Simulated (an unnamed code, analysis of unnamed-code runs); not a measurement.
# V_Al-O_N (−1) in a 96-atom cell of AlN (P6_3mc)

One charge state (−1) of a complex in AlN (P6_3mc), run in a cell of 96 host atoms with 1 site emptied and 1 O put on a site of the host.

Program: the unnamed code. Level of theory: plane-wave PAW DFT, PBEsol; relaxation and single points of a defect supercell at fixed charge in a uniform background. Results are calculated unless marked as measured.

### 1. Set-up

The cell holds 95 atoms: 47 Al, 47 N and 1 O. Its edges and angles: a = 10.787 Å, b = 10.787 Å, c = 9.967 Å, α = 90.0°, β = 90.0°, γ = 120.0°. It derives from AlN (space group P6_3mc). Nearest the centre at fractional (0.667, 0.667, 0.498): N83 at 1.89 Å, O81 at 1.89 Å, N82 at 1.89 Å, N91 at 1.90 Å, Al86 at 3.07 Å, Al84 at 3.07 Å, Al85 at 3.07 Å, Al75 at 3.07 Å. The cell carries charge −1.

The host's dielectric constants go in as inputs: (4.50, 4.50, 4.73) for the electrons alone, (8.21, 8.21, 9.77) with the ions, from a response run on this crystal (DFPT, PBEsol) at that run's own cell.

The cell's shortest repeat is 10.0 Å.

Spin is on, and the cell's moment is fixed at 1 μB.

### 2. Relaxation, PBEsol

Each atom starts 0.05 Å or so off its site in a random direction: a symmetric start keeps its symmetry, and would miss off-centre moves and Jahn–Teller distortions. Forces are taken at the zone centre alone. The cell holds 1 electron more than the neutral one, with a uniform background that keeps it neutral on the whole. The electron count is odd, so at least one spin is unpaired; this run locks the moment at 1 μB.

Contents of qm1_M1.relax_smeared/input.yaml:

```yaml
crystal:
  lattice:
    - [4.67072395, 2.69664373, 0.0]
    - [-4.67072395, 2.69664373, 0.0]
    - [0.0, 0.0, 4.9835286]
  atoms:
    - { symbol: Al, position: [0.0, 0.33333333, 0.4969995] }
    - { symbol: Al, position: [0.33333333, 0.0, 0.4969995] }
    - { symbol: Al, position: [0.66666667, 0.66666667, 0.4969995] }
    - { symbol: Al, position: [0.0, 0.66666667, 0.9969995] }
    - { symbol: Al, position: [0.33333333, 0.33333333, 0.9969995] }
    - { symbol: Al, position: [0.66666667, 0.0, 0.9969995] }
    - { symbol: "N", position: [0.0, 0.66666667, 0.3790005] }
    - { symbol: "N", position: [0.33333333, 0.33333333, 0.3790005] }
    - { symbol: "N", position: [0.66666667, 0.0, 0.3790005] }
    - { symbol: "N", position: [0.0, 0.33333333, 0.8790005] }
    - { symbol: "N", position: [0.33333333, 0.0, 0.8790005] }
    - { symbol: "N", position: [0.66666667, 0.66666667, 0.8790005] }
  supercell: [2, 2, 2]
  defects: [{ vacancy: 76 }, { substitution: { at: 81, symbol: O } }]
total_charge: -1
basis:
  ecutwfc: 420
  xc_grid: 2
hamiltonian:
  xc: pbesol
kpoints:
  mp_grid: { grid: [1, 1, 1] }
magnetization:
  spin_polarized: true
  initial_magnetization: 1
  spin_locking: { lock_magnetization: hard }
scf:
  occupations: { method: fermi_dirac, width: 0.01 }
  max_iter: 60
output:
  forces: true
  charged_corrections:
    epsilon: [4.5, 4.5, 4.73]
    static_epsilon: [8.21, 8.21, 9.77]
    defect_position: [0.666667, 0.666667, 0.4985]
relax:
  f_tol: 0.01
  max_steps: 80
  random_displacement: { amplitude: 0.05, seed: 7 }
checkpoint:
  write: "../qm1_M1.relax_smeared.run"
  compress: false
  write_wavefunctions: true
  write_every: 100000
```

Started as:

```sh
> dft run input.yaml --threads 4 --pin off --max-ram 7536MiB --backend cpu --events-out ev --progress --plain --runs-dir out
```

Numbers of over 12 decimals in the logs are rounded to 6 here.

Output:

```text
[... repeated set-up lines and file paths are left out, and long positions are rounded to six places ...]
Engine: dft, aarch64-unknown-linux-gnu
Pseudopotentials: kind: paw
Pseudopotential: Al, paw, valence charge 3, recommended cutoff 420 eV (normal), Al.paw
Pseudopotential: N, paw, valence charge 5, recommended cutoff 420 eV (normal), N.paw
Pseudopotential: O, paw, valence charge 6, recommended cutoff 420 eV (normal), O.paw
Functional definition: PBEsol
  exchange = pbesol_x
  correlation = pbesol_c
Crystal: 95 atoms, lattice volume = 1004.303 Å³
Basis set: ecut = 420 eV, 19593 PW (Γ), exchange–correlation on 150×150×144 points (8 copies of the dense FFT grid, shifted against one another)
Bands: 287, of which v1, the nominal top of the filled ones, is band 192 counted from 1 (191 counted from 0)
Symmetry: 1 space group operations
k-points: 1
Non-local potential: Al, projectors of the file, l = 0: 2, l = 1: 2, l = 2: 1
Non-local potential: N, projectors of the file, l = 0: 2, l = 1: 2, l = 2: 1
Non-local potential: O, projectors of the file, l = 0: 2, l = 1: 2, l = 2: 1
PAW form: soft (Blöchl's): semilocal exchange-correlation on the pseudo side does not see the compensation charge
PAW frozen core: Al, regenerated for the run's functional, and the local potential with it (the file was generated under x = pbe(κ = 0.804, μ = 0.219515), c = pbe(β = 0.066725))
PAW frozen core: N, regenerated for the run's functional, and the local potential with it (the file was generated under x = pbe(κ = 0.804, μ = 0.219515), c = pbe(β = 0.066725))
PAW frozen core: O, regenerated for the run's functional, and the local potential with it (the file was generated under x = pbe(κ = 0.804, μ = 0.219515), c = pbe(β = 0.066725))
PAW one-centre angular grid: Al, 110 points (default); XC on 64 Gauss nodes
PAW one-centre angular grid: N, 110 points (default); XC on 64 Gauss nodes
PAW one-centre angular grid: O, 110 points (default); XC on 64 Gauss nodes
Initial density: superposition of atomic densities (chi_scale 0.1, normalization cell, long waves kept (reshape's long-wave potential 0.36 eV rms))
Starting moments: Σ|m| = 1 μB on 95 of 95 sites
Initial wavefunctions: pseudopotential atomic-orbital guess
Functional: x = pbesol(κ = 0.804, μ = 0.123457), c = pbesol(β = 0.046)
SCF iter   1: F=—  HF=-43187.003937 eV  |F-HF|=—  |Δ(HF+E_count)|=         —  Δρ=6.76e-2 (↑6.39e-2 ↓6.76e-2)  dr2=2.20e2  dr2_m=6.94e-1  M=1.000 μB ∫|m|=1.024 μB  β_m=0.30  ethr=3.10e-3  ⟨swp⟩=6.0  Hψ=2522  notcnv=0  defer=70
preconditioner: auto → Resta (q_TF=auto, 2.323 Å⁻¹)  ε∞=3.7  [insulator: Δε(μ)=0.601 eV  Ē_g=13.968 eV  σ=0.010 eV  W_gap=1.00  n_scr=210 (ndim 8)  ℏωp=22.9 eV  f_vac=0.000  D(μ)=0.00/eV (n_scr^D=0)  ε∞_Penn≈3.7]
spin=Collinear: Resta preconditioning applied to the charge; magnetization (m = ρ↑ − ρ↓) channel mixes plain (no charge-response kernel on spin).
SCF iter   2: F=—  HF=-43139.155452 eV  |F-HF|=—  |Δ(HF+E_count)|=    4.78e1  Δρ=3.32e-2 (↑3.12e-2 ↓3.32e-2)  dr2=4.93e1  dr2_m=3.11e-1  M=1.000 μB ∫|m|=1.042 μB  β_m=0.41  ethr=3.10e-3  ⟨swp⟩=3.0  Hψ=1074  notcnv=0  defer=174
SCF iter   3: F=—  HF=-43126.482097 eV  |F-HF|=—  |Δ(HF+E_count)|=    1.27e1  Δρ=2.10e-2 (↑1.63e-2 ↓2.10e-2)  dr2=1.12e1  dr2_m=3.58e-1  M=1.000 μB ∫|m|=1.080 μB  β_m=0.43  ethr=3.10e-3  ⟨swp⟩=2.5  Hψ=1066  notcnv=0  defer=172
SCF iter   4: F=—  HF=-43125.165719 eV  |F-HF|=—  |Δ(HF+E_count)|=    1.32e0  Δρ=1.28e-2 (↑9.67e-3 ↓1.28e-2)  dr2=4.09e0  dr2_m=1.11e-1  M=1.000 μB ∫|m|=1.087 μB  β_m=0.47  ethr=2.93e-3  ⟨swp⟩=2.0  Hψ=973  notcnv=0  defer=172
SCF iter   5: F=—  HF=-43124.523717 eV  |F-HF|=—  |Δ(HF+E_count)|=   6.42e-1  Δρ=8.96e-3 (↑4.39e-3 ↓8.96e-3)  dr2=1.73e0  dr2_m=1.13e-1  M=1.000 μB ∫|m|=1.108 μB  β_m=0.45  ethr=1.07e-3  ⟨swp⟩=2.5  Hψ=805  notcnv=0  defer=172
SCF iter   6: F=—  HF=-43124.641680 eV  |F-HF|=—  |Δ(HF+E_count)|=   1.18e-1  Δρ=1.07e-2 (↑1.98e-3 ↓1.07e-2)  dr2=2.45e0  dr2_m=2.15e-1  M=1.000 μB ∫|m|=1.128 μB  β_m=0.32  ethr=4.52e-4  ⟨swp⟩=2.0  Hψ=960  notcnv=0  defer=172
SCF iter   7: F=—  HF=-43124.497515 eV  |F-HF|=—  |Δ(HF+E_count)|=   1.44e-1  Δρ=7.67e-3 (↑1.03e-3 ↓7.67e-3)  dr2=1.12e0  dr2_m=1.26e-1  M=1.000 μB ∫|m|=1.121 μB  β_m=0.59  ethr=4.52e-4  ⟨swp⟩=2.0  Hψ=553  notcnv=0  defer=172
SCF iter   8: F=—  HF=-43124.437795 eV  |F-HF|=—  |Δ(HF+E_count)|=   5.97e-2  Δρ=4.45e-3 (↑4.55e-4 ↓4.45e-3)  dr2=3.50e-1  dr2_m=4.62e-2  M=1.000 μB ∫|m|=1.104 μB  β_m=0.71  ethr=2.93e-4  ⟨swp⟩=1.5  Hψ=664  notcnv=0  defer=172
SCF iter   9: F=—  HF=-43124.436442 eV  |F-HF|=—  |Δ(HF+E_count)|=   1.35e-3  Δρ=4.64e-3 (↑3.19e-4 ↓4.64e-3)  dr2=3.53e-1  dr2_m=5.08e-2  M=1.000 μB ∫|m|=1.093 μB  β_m=0.54  ethr=9.15e-5  ⟨swp⟩=2.0  Hψ=557  notcnv=0  defer=172
SCF iter  10: F=—  HF=-43124.432805 eV  |F-HF|=—  |Δ(HF+E_count)|=   3.64e-3  Δρ=2.86e-3 (↑1.85e-4 ↓2.86e-3)  dr2=1.36e-1  dr2_m=1.90e-2  M=1.000 μB ∫|m|=1.087 μB  β_m=0.77  ethr=9.15e-5  ⟨swp⟩=1.0  Hψ=402  notcnv=0  defer=172
SCF iter  11: F=—  HF=-43124.430769 eV  |F-HF|=—  |Δ(HF+E_count)|=   2.04e-3  Δρ=1.51e-4 (↑1.03e-4 ↓1.51e-4)  dr2=5.80e-4  dr2_m=2.49e-5  M=1.000 μB ∫|m|=1.086 μB  β_m=0.66  ethr=3.56e-5  ⟨swp⟩=1.5  Hψ=403  notcnv=0  defer=172
SCF iter  12: F=—  HF=-43124.431697 eV  |F-HF|=—  |Δ(HF+E_count)|=   9.28e-4  Δρ=6.60e-5 (↑2.03e-5 ↓6.60e-5)  dr2=8.91e-5  dr2_m=1.12e-5  M=1.000 μB ∫|m|=1.086 μB  β_m=0.70  ethr=1.51e-7  ⟨swp⟩=2.0  Hψ=872  notcnv=0  defer=172
SCF iter  13: F=—  HF=-43124.431697 eV  |F-HF|=—  |Δ(HF+E_count)|=   7.11e-7  Δρ=3.07e-5 (↑1.08e-5 ↓3.07e-5)  dr2=2.16e-5  dr2_m=1.58e-6  M=1.000 μB ∫|m|=1.086 μB  β_m=0.60  ethr=2.33e-8  ⟨swp⟩=2.0  Hψ=552  notcnv=0  defer=172
SCF iter  14: F=—  HF=-43124.431702 eV  |F-HF|=—  |Δ(HF+E_count)|=   4.35e-6  Δρ=1.27e-4 (↑3.25e-6 ↓1.27e-4)  dr2=2.80e-4  dr2_m=3.70e-5  M=1.000 μB ∫|m|=1.086 μB  β_m=0.41  ethr=5.63e-9  ⟨swp⟩=2.0  Hψ=872  notcnv=0  defer=172  recentre
SCF iter  15: F=—  HF=-43124.431699 eV  |F-HF|=—  |Δ(HF+E_count)|=   2.25e-6  Δρ=8.72e-5 (↑2.96e-6 ↓8.72e-5)  dr2=1.36e-4  dr2_m=1.68e-5  M=1.000 μB ∫|m|=1.087 μB  β_m=0.33  ethr=5.63e-9  ⟨swp⟩=2.5  Hψ=697  notcnv=0  defer=172
SCF iter  16: F=—  HF=-43124.431697 eV  |F-HF|=—  |Δ(HF+E_count)|=   2.37e-6  Δρ=8.01e-6 (↑1.14e-6 ↓8.01e-6)  dr2=1.01e-6  dr2_m=1.41e-7  M=1.000 μB ∫|m|=1.086 μB  β_m=0.67  ethr=6.53e-10  ⟨swp⟩=2.0  Hψ=1285  notcnv=0
SCF iter  17: F=—  HF=-43124.431697 eV  |F-HF|=—  |Δ(HF+E_count)|=   3.31e-9  Δρ=4.55e-6 (↑4.87e-7 ↓4.55e-6)  dr2=4.08e-7  dr2_m=4.22e-8  M=1.000 μB ∫|m|=1.086 μB  β_m=0.56  ethr=2.65e-10  ⟨swp⟩=2.5  Hψ=877  notcnv=0
[...]
SCF iter   2: F=—  HF=-43128.414426 eV  |F-HF|=—  |Δ(HF+E_count)|=   2.19e-3  Δρ=2.71e-3 (↑1.70e-4 ↓2.71e-3)  dr2=1.41e-1  dr2_m=1.56e-2  M=1.000 μB ∫|m|=1.085 μB  β_m=0.20  ethr=7.07e-6  ⟨swp⟩=1.5  Hψ=809  notcnv=0  defer=172  recentre
SCF iter   3: F=—  HF=-43128.411844 eV  |F-HF|=—  |Δ(HF+E_count)|=   2.58e-3  Δρ=1.67e-4 (↑3.72e-5 ↓1.67e-4)  dr2=5.58e-4  dr2_m=6.29e-5  M=1.000 μB ∫|m|=1.079 μB  β_m=0.15  ethr=7.07e-6  ⟨swp⟩=2.0  Hψ=550  notcnv=0  defer=172
SCF iter   4: F=—  HF=-43128.411820 eV  |F-HF|=—  |Δ(HF+E_count)|=   2.37e-5  Δρ=3.58e-5 (↑3.58e-5 ↓2.83e-5)  dr2=4.12e-5  dr2_m=3.52e-6  M=1.000 μB ∫|m|=1.079 μB  β_m=0.32  ethr=1.46e-7  ⟨swp⟩=1.5  Hψ=403  notcnv=0  defer=172
SCF iter   5: F=—  HF=-43128.412826 eV  |F-HF|=—  |Δ(HF+E_count)|=   1.01e-3  Δρ=2.23e-4 (↑7.98e-6 ↓2.23e-4)  dr2=1.10e-3  dr2_m=1.14e-4  M=1.000 μB ∫|m|=1.079 μB  β_m=0.32  ethr=1.08e-8  ⟨swp⟩=2.0  Hψ=696  notcnv=0  defer=172
SCF iter   6: F=—  HF=-43128.412808 eV  |F-HF|=—  |Δ(HF+E_count)|=   1.83e-5  Δρ=3.80e-5 (↑6.64e-6 ↓3.80e-5)  dr2=1.33e-5  dr2_m=3.54e-6  M=1.000 μB ∫|m|=1.079 μB  β_m=0.66  ethr=1.08e-8  ⟨swp⟩=2.0  Hψ=696  notcnv=0  defer=172
SCF iter   7: F=—  HF=-43128.412808 eV  |F-HF|=—  |Δ(HF+E_count)|=   6.36e-8  Δρ=1.78e-5 (↑3.42e-6 ↓1.78e-5)  dr2=4.41e-6  dr2_m=8.51e-7  M=1.000 μB ∫|m|=1.079 μB  β_m=0.83  ethr=3.47e-9  ⟨swp⟩=2.0  Hψ=695  notcnv=0  defer=172
SCF iter   8: F=—  HF=-43128.412808 eV  |F-HF|=—  |Δ(HF+E_count)|=   2.42e-8  Δρ=6.49e-6 (↑1.30e-6 ↓6.49e-6)  dr2=9.35e-7  dr2_m=1.01e-7  M=1.000 μB ∫|m|=1.079 μB  β_m=0.91  ethr=1.15e-9  ⟨swp⟩=2.0  Hψ=695  notcnv=0  defer=172
SCF iter   9: F=—  HF=-43128.412808 eV  |F-HF|=—  |Δ(HF+E_count)|=   2.39e-8  Δρ=1.12e-5 (↑1.01e-6 ↓1.12e-5)  dr2=2.52e-6  dr2_m=2.85e-7  M=1.000 μB ∫|m|=1.079 μB  β_m=0.92  ethr=2.44e-10  ⟨swp⟩=2.0  Hψ=550  notcnv=0  defer=172  recentre
SCF iter  10: F=—  HF=-43128.412808 eV  |F-HF|=—  |Δ(HF+E_count)|=   3.00e-8  Δρ=6.90e-6 (↑8.30e-7 ↓6.90e-6)  dr2=1.07e-6  dr2_m=1.01e-7  M=1.000 μB ∫|m|=1.079 μB  β_m=0.81  ethr=2.44e-10  ⟨swp⟩=1.5  Hψ=403  notcnv=0  defer=172
SCF iter  11: F=—  HF=-43128.412808 eV  |F-HF|=—  |Δ(HF+E_count)|=   2.28e-8  Δρ=4.33e-6 (↑5.28e-7 ↓4.33e-6)  dr2=4.31e-7  dr2_m=3.94e-8  M=1.000 μB ∫|m|=1.079 μB  β_m=0.46  ethr=2.44e-10  ⟨swp⟩=1.0  Hψ=402  notcnv=0  defer=172
iter 12 did not close the SCF: its close was put off for a magnetic moment that had not settled (scf_convergence_deferred on its scf_iter line)
SCF iter  12: F=-43128.412808 eV  HF=-43128.412808 eV  |F-HF|=3.46e-8  |Δ(HF+E_count)|=   1.41e-8  Δρ=1.31e-6 (↑1.67e-7 ↓1.31e-6)  dr2=4.08e-8  dr2_m=3.66e-9  M=1.000 μB ∫|m|=1.079 μB  β_m=0.55  ethr=2.61e-11  ⟨swp⟩=2.0  Hψ=988  notcnv=0
SCF iter  13: F=-43128.412808 eV  HF=-43128.412808 eV  |F-HF|=4.34e-9  |Δ(HF+E_count)|=   1.25e-9  Δρ=4.65e-7 (↑6.50e-8 ↓4.65e-7)  dr2=5.22e-9  dr2_m=5.01e-10  M=1.000 μB ∫|m|=1.079 μB  ethr=1.06e-11  ⟨swp⟩=1.0  Hψ=984  notcnv=0
SCF 8 converged in 13 iterations: F = -43128.412808 eV  dr2 = 5.22e-9
relax step   8: F+E_penalty+E_count = -43128.41280793 eV  Δ(F+E_penalty+E_count) = -4.277e-5 eV  max|allowed force component| = 5.701e-3 eV/Å  Δτ_max = 0.0010 Å  (13 SCF iters, accepted)
NSCF: frozen V_eff on 1 k-points
the band table was solved once a step of the walk had ended and its energy, with any forces and stress, was formed, with the checks that follow a solve (2801 applications of the Hamiltonian). They found nothing against the state; [...]
SCF converged after 13 iterations
Stability checked in part: among states of this total moment the steps that led to this state did not find it unstable. No probe was made; neither looks for a lower state of another moment (fixed_total_moment; see scf.lower_state_search)
Magnetization: 1.0000 μB (192.0000 up, 191.0000 down)
Absolute magnetization: 1.0814 μB (∫|ρ↑−ρ↓|, with the PAW one-centre terms)
Spin contamination: 0.0033 ħ² per cell (⟨S²⟩ above its minimum at these occupations)
Per-site moments (μB) at R_I (Å): [(-1.9032701276258353e-5, 0.778849), (2.1335472711172193e-7, 0.778807), (1.7497599318855433e-5, 0.776489), [... 92 left out ...]
Free energy (F): -43128.412808 eV
Harris-Foulkes:  -43128.412808 eV  (|F-HF|=4.34e-9)
Internal energy: -43128.398996 eV  (E = F + TS)
E sigma→0 (E₀):  -43128.405902 eV
Entropy (-TS):   -0.013812 eV (-0.145 meV/atom)
Fermi energy:    7.833283 (↑ 9.158074, ↓ 7.833283) eV
--- Per-component energies (eV) ---
  E_band       = 600.350794
  E_kinetic    = 7650.649919
  E_local      = -11079.538264  (includes V_loc(G=0)·N_el)
  E_nonlocal   = 2666.833294
  E_hartree    = 3823.945066
  E_xc         = -4811.929591
  E_vxc        = -5152.690531  (∫ρ·V_xc dr)
  E_paw        = -27308.310243  (= ΣΔE_a)
  E_vpaw       = -1132.800824  (= ΣTr[D̂ρ^β])
  E_aug_tail   = 0.006924  (compensation charges beyond the density's cutoff)
  E_ewald      = -14072.311567
  E_core_change = 2.255467  (= ΣΔE_core)
  E_smearing   = -0.013812  (= −TS)
  E_closure    = -0.000000  (closes the sum)
  E_deformation_potential = -16.887722  (in the stress; not in F)
  Σ components = -43128.412808   (vs F -43128.412808, Δ=0.00e0)
--- Forces (eV/Å), atoms counted from 1 ---
  atom   1  Al     0.00010038    -0.00027846     0.00030712
  atom   2  Al    -0.00008298    -0.00025297    -0.00008724
  [... 70 atoms left out ...]
  atom  73  Al    -0.00077758    -0.00039308     0.00459431
  atom  74  Al    -0.00004135     0.00059789     0.00140012
  atom  75  Al     0.00002589     0.00033784     0.00309557
  [... 5 atoms left out ...]
  atom  81  O     -0.00139163    -0.00065096    -0.00157037
  atom  82  N      0.00180420    -0.00142413    -0.00066752
  atom  83  N     -0.00035050     0.00250255    -0.00146692
  atom  84  Al    -0.00472377    -0.00315693     0.00018098
  atom  85  Al     0.00477102    -0.00329039    -0.00006185
  atom  86  Al    -0.00016249     0.00570075     0.00025537
  [... 4 atoms left out ...]
  atom  91  N      0.00038212     0.00008518    -0.00051356
  [... 4 atoms left out ...]
  max |Σ_I F_I| component: 2.20e-4 eV/Å
--- Charged-cell corrections in eV (Makov–Payne, q = -1.000 e, ε = [8.210, 8.210, 9.770]) ---
  F (periodic)     = -43128.412808  (uncorrected; the corrections below are reported, never added to it)
  E_corr1          = +0.235747  (monopole, q²α_M/2ε̄L, of the cell on which ε is isotropic)
  F Makov-Payne    = -43128.177060  (F + E_corr1; no measured alignment; for a localised charge, not one spread in a band: unchecked)
  no potential alignment in this run, which stands beside a crystal: run the host's input off dft write-host-input, and read the two finished runs by dft place-levels (neither reads a slab, a wire or a sheet, whose cell leaves a vacuum)
--- Band table (eV) ---
  k-point 0 ↑: bands = ["-11.1683", "-8.2943", "-7.4487", "-7.4296", [... 279 left out ...] "17.0056", "17.2092", "17.3283", "17.4163"]
  k-point 0 ↓: bands = ["-11.1681", "-8.2872", "-7.4458", "-7.4275", [... 279 left out ...] "17.0154", "17.2276", "17.3458", "17.4269"]
--- Relaxed structure (8 steps of the walk, 7 accepted, 0 SCFs on fresh bases) ---
  F+E_penalty+E_count = -43128.41280793 eV   max|allowed force component| = 5.701e-3 eV/Å
  atoms:
    - { symbol: Al, position: [-0.001082, 0.165272, 0.249354] }
    - { symbol: Al, position: [0.165578, -0.001451, 0.249438] }
    [... 70 atoms left out ...]
    - { symbol: Al, position: [0.500466, 0.666215, 0.246438] }
    - { symbol: Al, position: [0.666833, 0.500738, 0.250049] }
    - { symbol: Al, position: [0.832305, 0.831689, 0.250037] }
    [... 5 atoms left out ...]
    - { symbol: O, position: [0.475565, 0.666217, 0.428934] }
    - { symbol: N, position: [0.666632, 0.482997, 0.433594] }
    - { symbol: N, position: [0.849858, 0.849445, 0.433598] }
    - { symbol: Al, position: [0.501499, 0.666220, 0.749684] }
    - { symbol: Al, position: [0.667115, 0.500401, 0.746199] }
    - { symbol: Al, position: [0.832934, 0.832041, 0.746206] }
    [... 4 atoms left out ...]
    - { symbol: N, position: [0.666560, 0.666223, 0.712607] }
    [... 4 atoms left out ...]
```

The job ended after 2.7 min (4 threads of Arm Neoverse V1, shared host; peak memory 1.9 GiB; 11 min of CPU time).

Step by step:

```csv
step,energy less that of the first step (eV),largest force component (eV/Å)
1,0.0000,2.4688
2,-2.8816,1.2687
3,-3.9592,0.2486
4,-3.9476,0.3223
5,-3.9804,0.0434
6,-3.9810,0.0207
7,-3.9811,0.0159
8,-3.9811,0.0057
```

Relaxation step 4 was tried and not accepted.

The atoms that moved most (Å, from the sites as typed, ahead of the random displacement, the mean shift of all atoms taken out):

```csv
atom,dx,dy,dz,length
O81,-0.228,-0.132,-0.105,0.283
N91,-0.001,0.000,0.231,0.231
N83,0.000,0.179,-0.059,0.188
N82,0.155,-0.089,-0.059,0.188
Al88,0.005,0.003,-0.059,0.059
N93,-0.028,-0.016,0.025,0.042
N95,0.002,0.029,0.007,0.030
N94,0.027,-0.013,0.007,0.030
```

The largest force component ends at 0.0057 eV/Å, within the tolerance of 0.01 eV/Å. The energy fell by 3.98 eV, counted from the randomly displaced start.

Neighbours of the ideal centre at the end:

```csv
atom,distance (Å)
N83,2.077
N82,2.084
N91,2.134
O81,2.173
Al86,3.049
Al75,3.052
Al85,3.053
Al74,3.056
Al84,3.071
Al73,3.085
Al54,3.097
Al28,3.100
N79,3.100
Al77,3.104
Al52,3.106
```

(Continued in part 2 of 2.)

[Logs are printed without paths, hosts, clocks, repeated set-up lines and the standing remarks that a program may print on its own settings, such as how far it seeks lower states.]

[Hosts, paths, dates, database ids (printed as entryN), source tags and the programs' standing remarks are cut or masked in the printed files.]

[A defect's name tells the site on which it was built; relaxed atoms can leave that site.]

[For some hosts the program warned that the k-mesh of the response run may be too coarse for force constants and the static dielectric constant; such warnings are not shown here.]
